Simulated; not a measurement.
# Polarisability and absorbance of two-dimensional CaI2 (model structure)

A sheet has no bulk dielectric constant, so the results for CaI2 (model structure) are given per area. The structure is a model built here, which may or may not match a known phase.

Method: DFT, PBE, plane-wave PAW, default files, scalar-relativistic, independent-particle optical response without local fields.

This is a report of a sequence of runs, with most program output left out.

**1. Set-up**

The cell holds 3 atoms: 2 I and 1 Ca. Its edges and angles: a = 4.451 Å, b = 4.451 Å, c = 31.197 Å, α = 90.0°, β = 90.0°, γ = 120.0°. All Mg replaced by Ca in a single layer of MgI2. Vacuum lies along c. The height across the vacuum is the one that the program set for its solve, not the one typed.

**2. Relaxation**

Spectra hang on bond lengths, so the cell is first brought to its minimum.

This step: DFT, PBE, plane-wave PAW, default files, scalar-relativistic, relaxation.

Input file input.yaml:

```yaml
crystal:
  lattice:
    - [4.45124105, 0.0, 0.0]
    - [-2.22562053, 3.85488783, 0.0]
    - [0.0, 0.0, 19.44]
  atoms:
    - { symbol: I, position: [0.0, 0.0, 0.59512901] }
    - { symbol: I, position: [0.66666667, 0.33333333, 0.40487099] }
    - { symbol: Ca, position: [0.33333333, 0.66666667, 0.5] }
  periodic: [true, true, false]
kpoints:
  mp_grid: { grid: [7, 7, 1] }
scf:
  occupations: { method: fermi_dirac, width: 0.05 }
hamiltonian:
  xc: pbe
  pseudopotentials: { kind: paw }
output:
  forces: true
  stress: true
relax:
  f_tol: 0.02
  max_steps: 50
  cell: {}
```

Started as:

```
dft run input.yaml --threads 4 --pin off --max-ram 8192MiB --backend cpu --events-out ev --progress --plain --runs-dir out
```

Elapsed: 9.5 s, on 4 threads of Arm Neoverse V2, shared host; peak memory 0.82 GiB.

With the open boundary the program solves in a cell lengthened to 31.2 Å along the normal; volumes below are of that cell.

Relaxation path:

```tsv
step	energy less that of the first step (eV)	largest force component (eV/Å)	volume (Å³)
1	0.0000	0.1530	535.31
2	-0.0125	0.0400	543.69
3	-0.0147	0.0278	548.04
4	-0.0165	0.0008	557.01
5*	-0.0169	0.0008	557.01
```

Relaxation steps marked * repeat the geometry before them on a plane-wave basis chosen anew for their cell, so energy and pressure can jump there.

Forces are held to the 12 operations that the run works with; a distortion that breaks them can't arise in this run.

```tsv
cell as run	before	after	change
a (Å)	4.451	4.541	+2.0 %
b (Å)	4.451	4.541	+2.0 %
```

The atoms that moved most (Å, along periodic axes as changes of fractional coordinates times the final cell, across vacuum about the mean position):

```tsv
atom	dx	dy	dz	length
I2	0.000	0.000	0.085	0.085
I1	0.000	0.000	-0.085	0.085
```

The relaxed structure:

```
I Ca
1.0
     4.54053    0.00000    0.00000
    -2.27027    3.93221    0.00000
     0.00000    0.00000   31.19723
I Ca
2 1
Direct
  0.00000 0.00000 0.36811
  0.66667 0.33333 0.25502
  0.33333 0.66667 0.31157
```

The relaxation ends with a largest force component of 7.7e-4 eV/Å.

**3. Ground state and bands**

The self-consistent density comes first; it also tells whether there is a gap, which decides the occupations and the need for a Drude term.

This step: DFT, PBE, plane-wave PAW, default files, scalar-relativistic, ground state.

The cell differs from the one that the last finished run ended in (c 31.197 → 18.530 Å).

Input file input.yaml:

```yaml
crystal:
  lattice:
    - [4.5405305464, 2.9e-09, 0.0]
    - [-2.2702652757, 3.9322147983, 0.0]
    - [0.0, 0.0, 18.53]
  atoms:
    - { symbol: I, position: [0.0, 0.0, 0.5952052484] }
    - { symbol: I, position: [0.6666666667, 0.3333333333, 0.4047947516] }
    - { symbol: Ca, position: [0.3333333333, 0.6666666667, 0.5] }
kpoints:
  mp_grid: { grid: [7, 7, 1] }
  band_path:
    path:
      - [0.0, 0.0, 0.0]
      - [0.5, 0.0, 0.0]
      - [0.33333333, 0.33333333, 0.0]
      - [0.0, 0.0, 0.0]
    npoints: 20
scf:
  occupations: { method: fermi_dirac, width: 0.05 }
  n_extra_bands: 7
hamiltonian:
  xc: pbe
  pseudopotentials: { kind: paw }
output:
  forces: true
  stress: true
  populations: true
  write_bands: true
```

Elapsed: 4.4 s, on 4 threads; peak memory 0.69 GiB; 17 s of CPU time.

Read-outs, printed or worked out from the files:

```
free energy                  : -16847.6168 eV
Fermi energy                 : -0.8836 eV
gap by band count            : 3.947 eV
electrons                    : 44
symmetry operations          : 12
gap on the k-mesh            : 3.947 eV
gap on the path              : 3.921 eV
least direct gap on the path : 4.409 eV
```

There is a gap, 3.92 eV on the path, so no carriers' term is needed.

The electronic bands at the labelled points (eV, zero at the Fermi level; v1 is the highest filled band, c1 the lowest empty one):

```tsv
point	v4	v3	v2	v1	c1	c2	c3	c4
Γ	-2.58	-2.26	-1.96	-1.96	2.55	2.70	2.70	3.09
halfway	-2.83	-2.63	-2.25	-2.18	2.27	3.19	3.19	3.46
M	-2.65	-2.61	-2.60	-2.58	1.97	3.46	3.62	4.02
halfway	-3.01	-2.75	-2.65	-2.55	2.38	3.37	3.42	3.92
K	-3.48	-2.94	-2.59	-2.59	2.97	3.16	3.16	4.01
halfway	-2.92	-2.73	-2.40	-2.21	2.60	2.72	3.49	3.57
Γ	-2.58	-2.26	-1.96	-1.96	2.55	2.70	2.70	3.09
```

**4. Spectrum**

The spectrum is a sum over vertical transitions between filled and empty bands at the fixed density, so many empty bands are needed.

This step: DFT, PBE, plane-wave PAW, default files, scalar-relativistic, independent-particle optical response without local fields.

input.yaml, the sections that differ from step 3:

```yaml
kpoints:
  mp_grid: { grid: [7, 7, 1] }
scf:
  occupations: { method: fixed }
output:
  optics:
    e_range: [0, 15]
    de: 0.05
    sigma: 0.05
    nscf_kmesh: { grid: [12, 12, 1] }
    bands: { spectra_wanted_up_to: 15 }
# crystal, hamiltonian: as in step 3
```

Elapsed: 39 s, on 4 threads; peak memory 1.3 GiB.

This step gave:

```
static polarisability along x                         : 1.798 Å
onset (0.5 % absorbance, or the direct gap if higher) : 4.409 eV
strongest absorbance peak                             : 6.608 eV
peak absorbance                                       : 18.54 %
least direct gap on the mesh                          : 4.409 eV
bands summed                                          : 81
spectra valid up to                                   : 19.58 eV
program's estimate of the k-sum error in Im epsilon   : 0.06 %
electrons in the f-sum                                : 24.07
```

The absorbance of the free sheet, E ∥ x or y has structure finer than the step of the table below, so its rows give means over 0.5 eV, whole bins alone (the curve runs from 0 to 15 eV). Peaks (eV: height): 4.60: 17.5, 5.55: 12.4, 6.00: 16.3, 6.60: 18.5, 7.95: 11.4, 9.55: 10.7, 10.05: 12.1.

Table of absorbance of the free sheet, E ∥ x or y by photon energy; means over each step:

photon energy (eV), absorbance of the free sheet, E ∥ x or y (%) and a bar:
```
      4.0        0.0 
      4.5        7.7 ################
      5.0        7.6 ################
      5.5        8.8 ###################
      6.0       13.3 ############################
      6.5       14.1 ##############################
      7.0       13.6 #############################
      7.5        9.9 #####################
      8.0        9.9 #####################
      8.5        8.1 #################
      9.0        9.4 ####################
      9.5        9.5 ####################
     10.0       10.0 #####################
     10.5        5.9 #############
     11.0        6.3 #############
     11.5        4.8 ##########
     12.0        3.9 ########
     12.5        3.7 ########
     13.0        4.5 ##########
     13.5        3.3 #######
     14.0        2.9 ######
     14.5        3.3 #######
```

The Im polarisability per area, E ∥ x or y has structure finer than the step of the table below, so its rows give means over 0.25 eV, whole bins alone (the curve runs from 0 to 15 eV). Peaks (eV: height): 4.600: 7.35, 5.550: 4.04, 6.000: 5.17, 6.600: 5.47, 10.050: 2.16, 10.850: 1.60.

Table of Im polarisability per area, E ∥ x or y by photon energy; means over each step:

photon energy (eV), Im polarisability per area, E ∥ x or y (Å) and a bar:
```
     4.00       0.00 
     4.25       0.02 
     4.50       3.66 #########################
     4.75       4.18 ############################
     5.00       2.50 #################
     5.25       1.99 ##############
     5.50       3.08 #####################
     5.75       3.12 #####################
     6.00       4.42 ##############################
     6.25       3.72 #########################
     6.50       4.18 ############################
     6.75       4.13 ############################
     7.00       3.73 #########################
     7.25       2.90 ####################
     7.50       2.24 ###############
     7.75       2.03 ##############
     8.00       2.30 ################
     8.25       2.05 ##############
     8.50       1.39 #########
     8.75       1.80 ############
     9.00       1.77 ############
     9.25       1.81 ############
     9.50       1.81 ############
     9.75       1.55 ##########
    10.00       1.90 #############
    10.25       1.61 ###########
    10.50       0.77 #####
    10.75       1.11 ########
    11.00       0.93 ######
    11.25       0.75 #####
    11.50       0.68 #####
    11.75       0.55 ####
    12.00       0.52 ####
    12.25       0.49 ###
    12.50       0.47 ###
    12.75       0.56 ####
    13.00       0.60 ####
    13.25       0.47 ###
    13.50       0.40 ###
    13.75       0.36 ##
    14.00       0.33 ##
    14.25       0.30 ##
    14.50       0.39 ###
    14.75       0.38 ###
```

Table of Re polarisability per area, E ∥ x or y by photon energy:

photon energy (eV), Re polarisability per area, E ∥ x or y (Å) and a bar from the least value:
```
      0.0       1.80 #########
      0.5       1.81 #########
      1.0       1.84 #########
      1.5       1.90 #########
      2.0       2.00 ##########
      2.5       2.14 ##########
      3.0       2.36 ###########
      3.5       2.72 ############
      4.0       3.48 ##############
      4.5       8.91 ##############################
      5.0       1.74 #########
      5.5       3.55 ##############
      6.0       2.12 ##########
      6.5       1.64 #########
      7.0      -0.57 ##
      7.5      -1.06 #
      8.0      -0.89 #
      8.5      -0.97 #
      9.0      -0.50 ##
      9.5      -0.57 ##
     10.0      -0.61 ##
     10.5      -1.31 
     11.0      -1.34 
     11.5      -1.05 #
     12.0      -0.77 ##
     12.5      -0.48 ##
     13.0      -0.67 ##
     13.5      -0.63 ##
     14.0      -0.58 ##
     14.5      -0.40 ###
     15.0      -0.50 ##
```

**5. Static response with local fields**

A static field by perturbation theory: the induced potential is included, and the Born charges come with it.

This step: DFT, PBE, plane-wave PAW, default files, scalar-relativistic, static field response by perturbation theory with local fields.

input.yaml, the sections that differ from step 4:

```yaml
crystal:
  lattice:
    - [4.5405305464, 2.9e-09, 0.0]
    - [-2.2702652757, 3.9322147983, 0.0]
    - [0.0, 0.0, 18.53]
  atoms:
    - { symbol: I, position: [0.0, 0.0, 0.5952052484] }
    - { symbol: I, position: [0.6666666667, 0.3333333333, 0.4047947516] }
    - { symbol: Ca, position: [0.3333333333, 0.6666666667, 0.5] }
  periodic: [true, true, false]
dielectric: {}
# kpoints, scf, hamiltonian: as in step 4
# output: removed
```

Run time: 64 s. Hardware: 4 threads; peak memory 1.8 GiB; 4 min of CPU time.

This step gave:

| Property | Result |
| --- | --- |
| static polarisability along x | 1.541 Å |

Polarisability per area with local fields (Å):

```
1.54 0.00 0.00
0.00 1.54 0.00
0.00 0.00 0.40
```

Diagonal elements. Born, by row:

```tsv
atom	Z*xx (e)	Z*yy (e)	Z*zz (e)
I1	-1.245	-1.245	-0.227
I2	-1.245	-1.245	-0.227
Ca3	2.491	2.491	0.454
```

The principal values of the polarisability per area with local fields are 0.40, 1.54 and 1.54 Å.

**6. Summary of results**

- gap on the path: 3.92 eV
- least direct gap on the path: 4.41 eV
- static polarisability along x: 1.80 Å
- onset (0.5 % absorbance, or the direct gap if higher): 4.41 eV
- strongest absorbance peak: 6.61 eV
- peak absorbance: 18.5 %
- static polarisability along x (static response with local fields): 1.54 Å

What this shows: At this level (PBE, independent particles) the CaI2 sheet has a static in-plane polarisability of 1.80 Å (1.54 Å with local fields) and absorbs 0.0 % of green light at normal incidence. The gap is indirect (3.92 eV), so absorption without phonons can begin only at the direct gap of 4.41 eV. In the base run the highest peak of the absorbance is 18.5 % of normally incident light, at 6.61 eV (E ∥ x, up to 15 eV). With local fields and the functional's kernel the static response is 1.54 against 1.80 for independent particles (-14 %). In the base spectrum excitons and phonon-assisted transitions are missing, and so are local fields; PBE gaps are as a rule too small, which pulls the onset down and the polarisability up. In the base run ε includes the program's bounded estimate of what the bands above those summed add. Spin-orbit coupling is left out although heavy atoms are present. In the base run the cell is 18.5 Å high, and the in-plane polarisability is (ε − 1) times that height over 4π; a run in another cell uses its own height.

[Logs are printed without paths, hosts, clocks, repeated set-up lines and the standing remarks that a program may print on its own settings, such as how far it seeks lower states.]

[Hosts, paths, dates, database ids (printed as entryN), source tags and the programs' standing remarks are cut or masked in the printed files.]
